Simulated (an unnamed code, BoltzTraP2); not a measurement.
# Carriers in CuI, part 4 of 4

How do electrons and holes move in CuI? Find the band edges, their curvature and the transport coefficients against doping.

unnamed code; DFT LDA, scalar-relativistic, plane waves, PAW.

So far, gap on the ground-state mesh (eV): step 2 (a first look on a coarse mesh) 1.47; step 3 (relaxing cell and atoms, k-mesh 9×9×4, smearing width 0.02 eV) 1.56; step 9 (k-mesh 9×9×4, smearing width 0.01 eV, other band count) 1.56.

### Step 11. The same bands in BoltzTraP2

A public code on the same bands checks the own sums.

This step: DFT LDA, scalar-relativistic, plane waves, PAW; rigid bands, constant relaxation time (BoltzTraP2 26.3.1).

Run with:

```sh
$ btp2 -vv -n 2 interpolate -m 5 -e -0.1 -E 0.1 boltztrap.boltztrap
$ btp2 -vv -n 2 integrate interpolation.bt2 250:800:250
```

Numbers of over 12 decimals in the logs are rounded to 6 here.

Output:

```text
[... loader messages cut ...]
INFO    │ successfully loaded a VASP calculation
INFO    │ Fermi energy: 0.376867
INFO    │ Number of independent second-order linear response tensors: 2
INFO    │ Nvalence (before BANDANA) = 72.0
INFO    │ BANDANA output
INFO    │ 29 0.260825 0.281875 True
INFO    │ 30 0.273655 0.284248 True
INFO    │ 31 0.278188 0.329940 True
INFO    │ 32 0.280780 0.334672 True
INFO    │ 33 0.289100 0.336949 True
INFO    │ 34 0.290988 0.348148 True
INFO    │ 35 0.311952 0.348148 True
INFO    │ 36 0.405585 0.484500 True
INFO    │ 37 0.446635 0.516010 True
INFO    │ Nvalence (after BANDANA chops off low and high lying bands) = 14.0
INFO    │ there are 266 irreducible k points in the input
INFO    │ 1330 irreducible k points have been requested
INFO    │ 12 unique rotations
INFO    │ 15960 total k points in the sphere
INFO    │ 1426 irreducible k points have been generated
INFO    │ the interpolation took 0.181 s
INFO    │ about to save the results to <dir>
INFO    │ saving the results took 0.0677 s
INFO    │ successfully loaded a BT2 calculation
INFO    │ Fermi energy: 0.376867
INFO    │ sucessfully loaded interpolation.bt2
INFO    │ rebuilding the bands took 0.332 s
INFO    │ computing the DOS took 0.148 s
INFO    │ smoothing the DOS took 0.000512 s
INFO    │ Temperatures: [250. 500. 750.]
INFO    │ Fermi level from DFT: 0.376867
INFO    │ Refined Fermi level: 0.376884
INFO    │ Intrinsic chemical potential for each T: [0.37688368 0.37688368 0.37688368]
INFO    │ Chemical potentials: [0.28296042 0.28335588 0.28375135 0.28414682 0.28454228 0.28493775
INFO    │  ...
INFO    │ computing the FD moments took 0.129 s
INFO    │ trace output file: interpolation.trace
INFO    │ conductivity/seebeck output file: interpolation.condtens
INFO    │ Hall coefficient output file: interpolation.halltens
INFO    │ JSON output file: interpolation.btj
```

The job ended after 3.8 s (2 threads of Intel Xeon Platinum 8488C (Sapphire Rapids), shared host; peak memory 0.8 GiB; 4.2 s of CPU time).

Resolved: 1.6 or more steps of the interpolation mesh to the thermal or Fermi wavevector, and some 400 points in the thermal shell; interpolated between the rows of .condtens and .halltens to the stated doping; y agrees with x. Transport, by row:

```
T (K)  doping (cm^-3, + holes)  mu - E_VBM (eV)  S x (uV/K)  S z (uV/K)  sigma/tau x (1/(Ω m s))  sigma/tau z (1/(Ω m s))  kappa_e/tau x (W/(m K s))  kappa_e/tau z (W/(m K s))  R_H xyz, B along z (cm³/C)  resolved by the mesh
  250                 -1.00e21            2.286       -32.6       -31.1                  5.90e19                  1.02e20                    3.16e14                    5.64e14                    -0.00567                    no
  250                 -3.00e20            2.114       -50.3       -45.4                  1.69e19                  3.68e19                    1.38e14                    2.51e14                     -0.0233                    no
  250                 -1.00e20            1.894       -49.6       -76.9                  8.74e18                  1.35e19                    4.42e13                    8.18e13                     -0.0572                    no
  250                 -3.00e19            1.723       -47.7       -71.8                  2.83e18                  5.38e18                    1.89e13                    2.35e13                      -0.222                    no
  250                 -1.00e19            1.638      -108.6       -64.9                  1.08e18                  1.70e18                    5.36e12                    1.02e13                      -0.636                    no
  250                 -1.00e18            1.554      -256.1      -299.6                  1.19e17                  1.70e17                    5.62e11                    4.75e11                       -6.19                    no
  250                  1.00e18           0.0994         631       614.5                  1.63e16                  1.18e16                    6.79e10                    5.52e10                        20.3                   yes
  250                  1.00e19           0.0491       432.3       416.9                  1.64e17                  1.18e17                    6.88e11                    5.56e11                        2.03                   yes
  250                  3.00e19            0.024         337       323.7                  5.01e17                  3.54e17                    2.11e12                    1.68e12                       0.677                   yes
  250                  1.00e20          -0.0071       231.5       225.3                  1.74e18                  1.18e18                    7.55e12                    5.76e12                       0.204                   yes
  250                  3.00e20          -0.0447       139.8       144.5                  5.28e18                  3.51e18                    2.73e13                    1.82e13                      0.0653                   yes
  250                  1.00e21          -0.1129        76.2        77.1                  1.72e19                  1.15e19                    9.46e13                    6.61e13                      0.0152                   yes
  500                 -1.00e21            2.277       -61.4       -51.3                  5.55e19                  9.72e19                    6.52e14                    1.15e15                    -0.00601                   yes
  500                 -3.00e20            2.091       -68.1       -69.2                  1.88e19                  3.67e19                    2.87e14                    5.24e14                     -0.0211                    no
  500                 -1.00e20            1.883       -56.4       -69.7                  8.07e18                  1.41e19                    9.61e13                    1.76e14                     -0.0624                    no
  500                 -3.00e19            1.711      -101.7      -109.5                  2.86e18                  4.82e18                    3.09e13                    4.88e13                      -0.212                    no
  500                 -1.00e19            1.617      -170.8        -174                  1.03e18                  1.63e18                    9.99e12                    1.77e13                      -0.637                    no
  500                 -1.00e18            1.494      -353.7      -359.6                  1.08e17                  1.69e17                    9.93e11                    1.55e12                       -6.39                    no
  500                  1.00e18           0.2457       713.3       714.3                  1.69e16                  1.15e16                    1.61e11                    1.20e11                        17.3                   yes
  500                  1.00e19            0.146       515.2       516.2                  1.69e17                  1.15e17                    1.63e12                    1.21e12                        1.72                   yes
  500                  3.00e19           0.0977       420.9       422.3                  5.06e17                  3.46e17                    4.91e12                    3.64e12                       0.572                   yes
  500                  1.00e20           0.0425       318.6       320.9                  1.69e18                  1.15e18                    1.66e13                    1.22e13                       0.169                   yes
  500                  3.00e20          -0.0142       229.1         233                  5.05e18                  3.44e18                    5.15e13                    3.76e13                      0.0538                   yes
  500                  1.00e21          -0.0952       145.1       151.3                  1.64e19                  1.13e19                    1.77e14                    1.31e14                      0.0135                   yes
  750                 -1.00e21            2.263       -85.8       -74.6                  5.42e19                  9.44e19                    9.49e14                    1.67e15                    -0.00606                   yes
  750                 -3.00e20            2.062       -99.1       -95.2                  1.88e19                  3.59e19                    4.40e14                    7.75e14                      -0.021                   yes
  750                 -1.00e20            1.864       -91.7      -101.4                  7.79e18                  1.39e19                    1.59e14                    2.83e14                     -0.0636                    no
  750                 -3.00e19             1.69        -145      -153.2                  2.73e18                  4.60e18                    4.51e13                    7.83e13                      -0.213                    no
  750                 -1.00e19            1.583      -221.8      -229.5                  9.70e17                  1.58e18                    1.46e13                    2.55e13                      -0.642                    no
  750                 -1.00e18            1.415      -411.1      -418.5                  1.00e17                  1.62e17                    1.44e12                    2.47e12                       -6.43                    no
  750                  1.00e18           0.4126       773.2       779.7                  1.62e16                  1.13e16                    2.32e11                    1.71e11                        14.3                   yes
  750                  1.00e19           0.2634         575       581.5                  1.62e17                  1.13e17                    2.34e12                    1.72e12                        1.43                   yes
  750                  3.00e19           0.1917       480.7       487.3                  4.86e17                  3.39e17                    7.02e12                    5.15e12                       0.475                   yes
  750                  1.00e20           0.1115       378.1       384.9                  1.62e18                  1.13e18                    2.34e13                    1.72e13                       0.141                   yes
  750                  3.00e20           0.0338       286.8       294.2                  4.82e18                  3.38e18                    7.06e13                    5.15e13                       0.045                   yes
  750                  1.00e21          -0.0657       194.5       202.8                  1.57e19                  1.12e19                    2.34e14                    1.68e14                      0.0118                   yes
```

### Step 12. Outcome

| Item | Value |
| --- | --- |
| gap | 1.563 eV, direct |
| valence-band maximum | Γ |
| conduction-band minimum | Γ |
| electron masses (mₑ) | 0.154, 0.22, 0.22 |
| hole masses along [100], from the top branch down (mₑ) | 3.03, 0.204 |
| hole masses along [001], from the top branch down (mₑ) | 2.45, 2.45 |
| Seebeck coefficient at 300 K, p-type 1e19 cm⁻³ (x, y, z) | 442, 442, 442 µV/K |

CuI has a direct gap of 1.56 eV at this level, from Γ to Γ, with conductivity masses of 0.19 mₑ (from the curvature) for electrons and 1.8 mₑ (thermal average) for holes. The valence top is 2-fold degenerate, so holes have several branches whose masses depend on direction. At 1e20 cm⁻³ and 300 K the power factor over τ is larger for holes, by a factor of 8.6; equal relaxation times are assumed, which favours heavy bands. Between 1e17 and 1e18 cm⁻³ the Seebeck coefficient of holes falls by 198 µV/K, the (k/e) ln 10 = 198 µV/K a decade of a non-degenerate gas. Semilocal functionals usually give gaps that are too small, and light masses that are too light along with them. Spin–orbit coupling is left out, which can shift and split bands of the heavier elements. If the crystal is layered, the relaxed spacing and all that follows from it lack the dispersion forces that bind the layers.

[Launcher and loader lines and one remark on files are left out of these logs.]

[Logs are printed without paths, hosts, clocks, repeated set-up lines and the standing remarks that a program may print on its own settings, such as how far it seeks lower states.]

[Hosts, paths, dates, database ids (printed as entryN), source tags and the programs' standing remarks are cut or masked in the printed files.]
